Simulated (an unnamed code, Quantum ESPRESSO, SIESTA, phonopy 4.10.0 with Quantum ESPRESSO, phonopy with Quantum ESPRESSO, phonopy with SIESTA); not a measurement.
## KCl (Pm-3m): bases and programs for finite displacements

Aim: the phonons of KCl (Pm-3m) from the forces of several programs and bases.

Calculated with Quantum ESPRESSO 7.5; DFT LDA, plane waves, GBRV ultrasoft pseudopotentials (first level).

## Step 1: Set-up

Symmetry: Pm-3m, No. 221, cubic system. Conventional cell: a = 3.839 Å, b = 3.839 Å, c = 3.839 Å, α = 90.00°, β = 90.00°, γ = 90.00°. K has 8 Cl at 3.32 Å nearest. Cl has 8 K at 3.32 Å nearest. Farther neighbours and most contacts between anions are not listed.

## Step 2: A first look

A cheap run with smearing and empty bands tells whether the crystal has a gap, which sets the smearing width and the k meshes later on.

This step: DFT LDA, scalar-relativistic, plane waves, PAW; PAW set soft_1 (unnamed code).

File input.yaml:

```yaml
crystal:
  lattice:
    - [3.839196, 0.0, 0.0]
    - [0.0, 3.839196, 0.0]
    - [0.0, 0.0, 3.839196]
  atoms:
    - { symbol: K, position: [0.0, 0.0, 0.0] }
    - { symbol: Cl, position: [0.5, 0.5, 0.5] }
kpoints:
  mp_grid: { grid: [6, 6, 6] }
hamiltonian:
  xc: lda
  pseudopotentials: { kind: paw, paw: { folder: soft_1 }, xc_functional: pbe }
scf:
  occupations: { method: gaussian, width: 0.1 }
output:
  forces: true
  stress: true
  eigenvalues: true
```

Command:

```console
dft run input.yaml --threads 4 --pin off --max-ram 9216MiB --backend cpu --events-out ev --progress --plain --runs-dir out
```

Numbers of over 12 decimals in the logs are rounded to 6 here.

Log:

```text
Engine: dft, x86_64-unknown-linux-gnu
Pseudopotentials: kind: paw
Pseudopotential: K, paw, valence charge 9, recommended cutoff 420 eV (normal), soft_1/K.paw
Pseudopotential: Cl, paw, valence charge 7, recommended cutoff 420 eV (normal), soft_1/Cl.paw
Functional definition: SPW92
  exchange = slater_x
  correlation = pw_c
Crystal: 2 atoms, lattice volume = 56.588 Å³
Basis set: ecut = 420 eV, 1141 PW (Γ)
Bands: 12, of which v1, the nominal top of the filled ones, is band 8 counted from 1 (7 counted from 0)
Symmetry: 48 space group operations
Space group: Pm-3m (ITA 221), of the structure as read, at distance tolerance 3.8e-5 Å
k-points: 20 of 216
Non-local potential: K, projectors of the file, l = 0: 3, l = 1: 2, l = 2: 2
Non-local potential: Cl, projectors of the file, l = 0: 2, l = 1: 2, l = 2: 1
PAW form: soft (Blöchl's): semilocal exchange-correlation on the pseudo side does not see the compensation charge
[...]
E_ewald      = -881.211446
  E_core_change = 0.447992  (= ΣΔE_core)
  E_smearing   = -0.000000  (= −TS)
  E_closure    = -0.000000  (closes the sum)
  Σ components = -2544.133886   (vs F -2544.133886, Δ=0.00e0)
--- Forces (eV/Å), atoms counted from 1 ---
  atom   1  K      0.00000000    -0.00000000    -0.00000000
  atom   2  Cl     0.00000000     0.00000000     0.00000000
  max |Σ_I F_I| component: 3.06e-30 eV/Å
--- Stress (GPa, compression-positive) ---
       -3.148151       0.000000       0.000000
        0.000000      -3.148151       0.000000
        0.000000       0.000000      -3.148151
  P = ⅓ Tr σ = -3.1482 GPa (-31.482 kbar)
--- Band table (eV; the first three rows and the last of 20) ---
  k-point 0: bands = [... 4 lower, -9.4425, 1.6501, 1.6501, 1.6501, 6.2256, 8.1042, 8.1042, 12.2761]
  k-point 1: bands = [... 4 lower, -9.4111, 1.1395, 1.6479, 1.6479, 6.8566, 8.3300, 8.6459, 12.1706]
  k-point 2: bands = [... 4 lower, -9.3400, 0.3453, 1.6424, 1.6424, 8.1509, 8.9463, 9.6350, 12.0753]
  k-point 19: bands = [... 4 lower, -9.6235, 0.4949, 0.4949, 0.4949, 10.2648, 10.2648, 10.2648, 11.5032]
[key lines of the parts left out:]
SCF converged after 7 iterations
Free energy (F): -2544.133886 eV
Fermi energy:    4.044802 eV
```

Wall time 1.1 s (4 threads of Intel Xeon at 2.50GHz (Skylake/Cascade Lake), shared host); peak memory 0.3 GiB; 2 s of CPU time.

Worked out from the results:

```yaml
pressure: -3.148 GPa
gap_on_the_k_mesh: 4.364 eV
volume_per_atom: 28.29 Å³
```

A gap of 4.4 eV opens on this mesh, so the crystal is taken as an insulator; the start stands at -3.1 GPa.

## Step 3: Relaxing the cell, Quantum ESPRESSO LDA

A level has its own equilibrium cell, which is sought here; levels that aren't relaxed below take the first one's cell. Plane waves with GBRV ultrasoft potentials: the basis doesn't move with the atoms and converges with the cutoff.

This step: DFT LDA, plane waves, GBRV ultrasoft pseudopotentials (Quantum ESPRESSO 7.5).

File relax.py:

```python
import os
import numpy as np
from ase.io import read, write
from ase.calculators.espresso import Espresso, EspressoProfile
from ase.constraints import FixSymmetry
from ase.optimize import BFGS
from ase.filters import FrechetCellFilter

def calculator(label):
    return Espresso(profile=EspressoProfile(command='mpirun -n 4 pw.x -nk 4', pseudo_dir=os.path.abspath('pseudo')), directory=label,
                    pseudopotentials={'K': 'K.upf', 'Cl': 'Cl.upf'}, kpts=(6, 6, 6),
                    input_data=dict(ecutwfc=54.0, ecutrho=324.0, occupations='smearing', smearing='gaussian', degauss=0.002, conv_thr=1e-10,
                                    mixing_beta=0.7, electron_maxstep=200, tprnfor=True, tstress=True))

atoms = read('POSCAR')
atoms.set_constraint(FixSymmetry(atoms, symprec=1e-3))
atoms.calc = calculator('relax')
opt = BFGS(FrechetCellFilter(atoms), trajectory='relax.traj')
if not opt.run(fmax=0.002, steps=80):
    raise RuntimeError('relaxation not converged')
print('cell', atoms.cell.cellpar().round(4), 'volume per atom', round(atoms.get_volume() / len(atoms), 4))
```

File POSCAR:

```
K  Cl
 1.0000000000000000
     3.8391959999999998    0.0000000000000000    0.0000000000000000
     0.0000000000000000    3.8391959999999998    0.0000000000000000
     0.0000000000000000    0.0000000000000000    3.8391959999999998
 K   Cl 
   1   1
Direct
  0.0000000000000000  0.0000000000000000  0.0000000000000000
  0.5000000000000000  0.5000000000000000  0.5000000000000000
```

Command:

```console
python relax.py
```

Log:

```text
[clock times left out]
Step          Energy          fmax
BFGS:    0    -1231.756539        0.565051
BFGS:    1    -1231.769649        0.532995
BFGS:    2    -1231.844274        0.227627
BFGS:    3    -1231.855392        0.050417
BFGS:    4    -1231.855765        0.003594
BFGS:    5    -1231.855758        0.000154
cell [ 3.6338  3.6338  3.6338 90.     90.     90.    ] volume per atom 23.9913
```

Relaxation path:

| step | energy less that of the first step (eV) | volume (Å³) |
| --- | --- | --- |
| 1 | 0.0000 | 56.59 |
| 2 | -0.0131 | 55.91 |
| 3 | -0.0877 | 45.71 |
| 4 | -0.0989 | 48.55 |
| 5 | -0.0992 | 48.02 |
| 6 | -0.0992 | 47.98 |

| conventional cell, symmetrised | before | after | change |
| --- | --- | --- | --- |
| a (Å) | 3.839 | 3.634 | -5.3 % |
| b (Å) | 3.839 | 3.634 | -5.3 % |
| c (Å) | 3.839 | 3.634 | -5.3 % |
| volume (Å³/atom) | 28.29 | 23.99 | -15.2 % |

Final coordinates:

```cif
data_structure
_symmetry_space_group_name_H-M 'P 1'
_symmetry_Int_Tables_number 1
_cell_length_a 3.6338
_cell_length_b 3.6338
_cell_length_c 3.6338
_cell_angle_alpha 90.000
_cell_angle_beta 90.000
_cell_angle_gamma 90.000
_cell_volume 47.98
loop_
_atom_site_label
_atom_site_type_symbol
_atom_site_fract_x
_atom_site_fract_y
_atom_site_fract_z
_atom_site_occupancy
K1 K 0.00000 0.00000 0.00000 1
Cl2 Cl 0.50000 0.50000 0.50000 1
```

Worked out from the results:

* volume per atom: 23.99 Å³

The cutoff is raised for this step, since the stress converges more slowly than the forces and a low one would shrink the cell.

## Step 4: Forces on displaced supercells, Quantum ESPRESSO LDA (own cell)

Moving one atom of a 2×2×2 supercell by 0.02 Å and reading all forces gives a row of force constants; symmetry keeps the number of cells small.

File forces.py:

```python
import os
import numpy as np
from ase.io import read, write
from ase.calculators.espresso import Espresso, EspressoProfile
from glob import glob

def calculator(label):
    return Espresso(profile=EspressoProfile(command='mpirun -n 4 pw.x -nk 4', pseudo_dir=os.path.abspath('pseudo')), directory=label,
                    pseudopotentials={'K': 'K.upf', 'Cl': 'Cl.upf'}, kpts=(3, 3, 3),
                    input_data=dict(ecutwfc=40.0, ecutrho=240.0, occupations='smearing', smearing='gaussian', degauss=0.002, conv_thr=1e-10,
                                    mixing_beta=0.7, electron_maxstep=200, tprnfor=True, tstress=False))

forces = []
for name in sorted(glob('POSCAR-*')):
    atoms = read(name, format='vasp')
    atoms.calc = calculator(name.replace('POSCAR', 'disp'))
    forces.append(atoms.get_forces())
    print(name, 'energy', round(atoms.get_potential_energy(), 6), 'eV  largest force', round(float(abs(forces[-1]).max()), 5), 'eV/A', flush=True)
np.save('forces.npy', np.array(forces))
```

File POSCAR:

```
K  Cl
 1.0000000000000000
     3.6338037000000010    0.0000000000000000    0.0000000000000000
     0.0000000000000000    3.6338037000000010    0.0000000000000000
     0.0000000000000000    0.0000000000000000    3.6338037000000010
 K   Cl 
   1   1
Direct
  0.0000000000000000  0.0000000000000000  0.0000000000000000
  0.5000000000000000  0.5000000000000000  0.5000000000000000
```

File displace.py:

```python
import phonopy
from phonopy.interface.calculator import read_crystal_structure, write_supercells_with_displacements

cell, info = read_crystal_structure('POSCAR', interface_mode='vasp')
ph = phonopy.Phonopy(cell, supercell_matrix=[2, 2, 2], primitive_matrix='P')
ph.generate_displacements(distance=0.02)
write_supercells_with_displacements('vasp', ph.supercell, ph.supercells_with_displacements)
ph.save('phonopy_disp.yaml')
print(len(ph.supercells_with_displacements), 'displaced supercells of', len(ph.supercell), 'atoms')
```

Command:

```console
python displace.py
python forces.py
```

Log:

```text
POSCAR-001 energy -9854.586339 eV  largest force 0.04065 eV/A
POSCAR-002 energy -9854.586398 eV  largest force 0.04584 eV/A
```

The largest force components lie between 0.041 and 0.046 eV/Å. The forces are taken at 40 Ry, well under the cutoff of the relaxation, so they carry a larger basis error.

## Step 5: Force constants by phonopy, Quantum ESPRESSO LDA (own cell)

Forces over shifts give the constants, symmetry fills in the rest, and the drift of the forces is removed so that the acoustic modes vanish at Γ. Only wavevectors that fit the supercell are exact.

File phonons.py:

```python
import numpy as np
import phonopy

ph = phonopy.load('phonopy_disp.yaml', produce_fc=False, is_nac=False)
f = np.load('forces.npy')
ph.forces = f - f.mean(axis=1, keepdims=True)
ph.produce_force_constants()
ph.symmetrize_force_constants()
ph.run_mesh([2, 2, 2], is_gamma_center=True)
for q, w, x in zip(ph.mesh.qpoints, ph.mesh.weights, ph.mesh.frequencies):
    print('q', np.round(q, 4), 'weight', w, 'THz', np.round(x, 3))
ph.run_mesh([15, 15, 15], is_gamma_center=True)
ph.run_thermal_properties(temperatures=[100, 300], cutoff_frequency=0.05)
for t, F, S, C in zip(*ph.thermal_properties.thermal_properties):
    print(f'T {t:.0f} K  F {F:.3f} kJ/mol  S {S:.3f} J/K/mol  Cv {C:.3f} J/K/mol')
```

Command:

```console
python phonons.py
```

Log:

```text
q [0. 0. 0.] weight 1 THz [0.    0.    0.    4.111 4.111 4.111]
q [-0.5  0.   0. ] weight 3 THz [2.633 2.633 2.914 2.914 5.165 5.346]
q [-0.5 -0.5  0. ] weight 3 THz [2.422 2.571 3.48  3.48  5.105 5.105]
q [-0.5 -0.5 -0.5] weight 1 THz [3.866 3.866 3.866 4.613 4.613 4.613]
T 100 K  F 3.255 kJ/mol  S 30.145 J/K/mol  Cv 38.565 J/K/mol
T 300 K  F -8.430 kJ/mol  S 79.486 J/K/mol  Cv 48.397 J/K/mol
```

Numbers from this step:

| Item | Value |
| --- | --- |
| share of modes beyond 3i cm⁻¹ on the dense interpolated mesh | 0 |
| mean frequency | 121.8 cm⁻¹ |
| Debye temperature (second moment) | 234 K |
| logarithmic mean frequency | 116.9 cm⁻¹ |
| lowest frequency on the path | 0 cm⁻¹ |
| highest optical zone-centre mode (no LO-TO term) | 137.1 cm⁻¹ |
| lowest optical zone-centre mode | 137.1 cm⁻¹ |
| lowest mode on the q mesh (acoustic ones at the zone centre apart) | 80.77 cm⁻¹ |
| zero-point energy per atom | 22.65 meV |
| heat capacity at 300 K | 24.20 J/(mol atoms K) |
| vibrational entropy at 300 K | 39.76 J/(mol atoms K) |

No LO-TO term; unit eigenvectors of the mass-weighted matrix. Modes at Γ, with each element's share of the kinetic energy:

| mode | frequency (cm⁻¹) | symmetry | K % | Cl % |
| --- | --- | --- | --- | --- |
| 1 | 0.0 | T1u | 52 | 48 |
| 2 | 0.0 | T1u | 52 | 48 |
| 3 | 0.0 | T1u | 52 | 48 |
| 4 | 137.1 | T1u | 48 | 52 |
| 5 | 137.1 | T1u | 48 | 52 |
| 6 | 137.1 | T1u | 48 | 52 |

Displacements in mode 6 (137.1 cm⁻¹), the largest set to 1:
```
K1   0.00 -0.91  0.00
Cl2  0.00  1.00  0.00
```

Frequencies (cm⁻¹) at each irreducible wavevector; negative means imaginary. Frequencies by wavevector:

| q (fractions) | star | mode 1 | mode 2 | mode 3 | mode 4 | mode 5 | mode 6 |
| --- | --- | --- | --- | --- | --- | --- | --- |
| 0 0 0 | 1 | 0 | 0 | 0 | 137.1 | 137.1 | 137.1 |
| -0.5 0 0 | 3 | 87.84 | 87.84 | 97.21 | 97.21 | 172.3 | 178.3 |
| -0.5 -0.5 0 | 3 | 80.77 | 85.77 | 116.1 | 116.1 | 170.3 | 170.3 |
| -0.5 -0.5 -0.5 | 1 | 128.9 | 128.9 | 128.9 | 153.9 | 153.9 | 153.9 |

Phonopy, no LO-TO term. The phonon branches at the labelled points (cm⁻¹):

| point | branch 1 | branch 2 | branch 3 | branch 4 | branch 5 | branch 6 |
| --- | --- | --- | --- | --- | --- | --- |
| Γ | 0 | 0 | 0 | 137 | 137 | 137 |
| halfway | 48 | 48 | 116 | 125 | 125 | 164 |
| X | 88 | 88 | 97 | 97 | 172 | 178 |
| halfway | 84 | 92 | 107 | 120 | 163 | 172 |
| M | 81 | 86 | 116 | 116 | 170 | 170 |
| halfway | 60 | 96 | 114 | 125 | 139 | 161 |
| Γ | 0 | 0 | 0 | 137 | 137 | 137 |
| halfway | 99 | 99 | 116 | 135 | 148 | 148 |
| R | 129 | 129 | 129 | 154 | 154 | 154 |
| halfway | 103 | 110 | 114 | 128 | 154 | 166 |
| X | 88 | 88 | 97 | 97 | 172 | 178 |
| jump to R | 129 | 129 | 129 | 154 | 154 | 154 |
| halfway | 108 | 121 | 121 | 125 | 164 | 164 |
| M | 81 | 86 | 116 | 116 | 170 | 170 |

The phonon branches as a text plot (rows in cm⁻¹):

```
    175 |     ******                                  ****
    168 |    * * ** *********                       ** **     ***
    160 |   *      ***    *                     **** **    ***
    153 |  *  *            * **           ***********     *
    145 |                   *  *     *****       *         *
    138 |**                  ********   *         **
    130 |  * *             **  *     ***      **    *     * *
    123 |   **      **   **  **            ***  ***  *     ***
    116 |   *      * ******            *****     **** *     * ***
    108 |     *   * *      ***           *         ****      **
    101 |      *** *       **         * *           ******
     93 |        ****     *   *                       **      **
     86 |      ***********   *         *                **     **
     78 |  *          *****          **                         *
     71 |     *            ** **
     63 |
     56 |    *               * *    **
     48 |   *                   *
     41 | *                   * *   *
     34 |  *                   *
     26 |                       ** *
     19 |**                      * *
     11 |*                       *
      4 |                         *
         Γ      X      M          Γ            R        X|R     M
```

The phonon density of states has structure finer than the step of the table below, so its rows give means over 5 cm⁻¹, whole bins alone (the curve runs from -10 to 194 cm⁻¹). Peaks (cm⁻¹: height): Cl 115.8: 0.0400, 167.1: 0.0523; K 99.1: 0.0374, 115.8: 0.0572, 160.7: 0.0291.

Phonopy on the run's constants, 15x15x15 mesh, Gaussian sigma 2.0 cm-1. Table of phonon density of states by wavenumber; means over each step; values in 1/cm⁻¹/cell:

| wavenumber (cm⁻¹) | Cl | K |
| --- | --- | --- |
| -5 | 9.2e-6 | 1.0e-5 |
| 0 | 6.1e-5 | 7.0e-5 |
| 5 | 1.0e-5 | 1.1e-5 |
| 10 | 1.4e-4 | 1.6e-4 |
| 15 | 3.2e-4 | 3.5e-4 |
| 20 | 2.3e-4 | 2.6e-4 |
| 25 | 4.6e-4 | 5.3e-4 |
| 30 | 9.8e-4 | 0.00110 |
| 35 | 0.00115 | 0.00131 |
| 40 | 0.00250 | 0.00289 |
| 45 | 0.00236 | 0.00278 |
| 50 | 0.00309 | 0.00374 |
| 55 | 0.00307 | 0.00384 |
| 60 | 0.00461 | 0.00590 |
| 65 | 0.00610 | 0.00812 |
| 70 | 0.00836 | 0.0117 |
| 75 | 0.00909 | 0.0149 |
| 80 | 0.0104 | 0.0237 |
| 85 | 0.0101 | 0.0297 |
| 90 | 0.0153 | 0.0295 |
| 95 | 0.0196 | 0.0281 |
| 100 | 0.0279 | 0.0339 |
| 105 | 0.0283 | 0.0338 |
| 110 | 0.0345 | 0.0436 |
| 115 | 0.0385 | 0.0536 |
| 120 | 0.0340 | 0.0517 |
| 125 | 0.0343 | 0.0422 |
| 130 | 0.0258 | 0.0249 |
| 135 | 0.0214 | 0.0125 |
| 140 | 0.0232 | 0.0127 |
| 145 | 0.0193 | 0.00987 |
| 150 | 0.0195 | 0.0109 |
| 155 | 0.0371 | 0.0258 |
| 160 | 0.0440 | 0.0285 |
| 165 | 0.0497 | 0.0259 |
| 170 | 0.0434 | 0.0164 |
| 175 | 0.0176 | 0.00456 |
| 180 | 0.00367 | 8.6e-4 |
| 185 | 5.1e-5 | 1.0e-5 |
| 190 | 0 | 0 |

Harmonic thermodynamic functions per atom, summed by phonopy over a mesh off the zone centre; melting is ignored. Thermodynamic functions:

| T (K) | F_vib (meV/atom) | S (J/mol-atom/K) | C_V (J/mol-atom/K) |
| --- | --- | --- | --- |
| 0 | 22.65 | 0 | 0 |
| 50 | 22 | 4.586 | 10.28 |
| 100 | 16.86 | 15.08 | 19.29 |
| 200 | -7.21 | 30.1 | 23.32 |
| 300 | -43.71 | 39.76 | 24.2 |
| 400 | -88.72 | 46.77 | 24.52 |
| 500 | -140.1 | 52.26 | 24.67 |
| 600 | -196.7 | 56.76 | 24.75 |
| 700 | -257.6 | 60.58 | 24.8 |
| 800 | -322.1 | 63.9 | 24.84 |
| 900 | -389.9 | 66.83 | 24.86 |
| 1000 | -460.5 | 69.44 | 24.88 |

The lowest mode on the 2×2×2 mesh, acoustic ones at Γ apart, lies at 81 cm⁻¹.

## Step 6: Forces on displaced supercells, SIESTA LDA SZP

Strictly confined atomic orbitals (SZP) keep the basis small; forces then carry an error of the basis and a ripple from the real-space grid.

This step: DFT LDA, numerical atomic orbitals (SZP), PseudoDojo norm-conserving pseudopotentials converted to PSML (SIESTA 5.4.2).

File forces.py:

```python
import os
import numpy as np
from ase.io import read, write
from ase.units import Rydberg
from ase.calculators.siesta import Siesta
from ase.calculators.siesta.parameters import Species
from glob import glob

def calculator(label):
    return Siesta(label='siesta', directory=label, command='mpirun -n 4 siesta < PREFIX.fdf > PREFIX.out', xc='PW92', basis_set='SZP',
                  energy_shift=0.02 * Rydberg, mesh_cutoff=800 * Rydberg, spin='non-polarized', pseudo_path=os.path.abspath('pseudo'), symlink_pseudos=True,
                  species=[Species(symbol=e, basis_set='SZP', pseudopotential=e + '.psml') for e in ['K', 'Cl']],
                  fdf_arguments={'kgrid.MonkhorstPack': ['3 0 0 0.0', '0 3 0 0.0', '0 0 3 0.0'], 'SCF.DM.Tolerance': 1e-6, 'MaxSCFIterations': 200, 'SCF.MustConverge': True,
                                 'ElectronicTemperature': '0.01 eV', 'SCF.Mixer.Weight': 0.2, 'SCF.Mixer.History': 8, 'Diag.ParallelOverK': True,
                                 'Grid.CellSampling': ['0.5 0.5 0.0', '0.5 0.0 0.5', '0.0 0.5 0.5']})

forces = []
for name in sorted(glob('POSCAR-*')):
    atoms = read(name, format='vasp')
    atoms.calc = calculator(name.replace('POSCAR', 'disp'))
    forces.append(atoms.get_forces())
    print(name, 'energy', round(atoms.get_potential_energy(), 6), 'eV  largest force', round(float(abs(forces[-1]).max()), 5), 'eV/A', flush=True)
np.save('forces.npy', np.array(forces))
```

POSCAR is that of step 4.

displace.py is that of step 4.

Command:

```console
python displace.py
python forces.py
```

Log:

```text
POSCAR-001 energy -10091.692694 eV  largest force 0.05322 eV/A
POSCAR-002 energy -10091.691922 eV  largest force 0.04783 eV/A
```

Worked out from the results:

| Item | Value |
| --- | --- |
| net force left over, by displaced cell | 1.10e-4, 3.10e-4 eV/Å |

The largest force components lie between 0.048 and 0.053 eV/Å.

[end of part 1 of 2]

[Host names and launcher messages were left out of these logs when they were recorded.]

[Logs are printed without paths, hosts, clocks, repeated set-up lines and the standing remarks that a program may print on its own settings, such as how far it seeks lower states.]

[Hosts, paths, dates, database ids (printed as entryN), source tags and the programs' standing remarks are cut or masked in the printed files.]
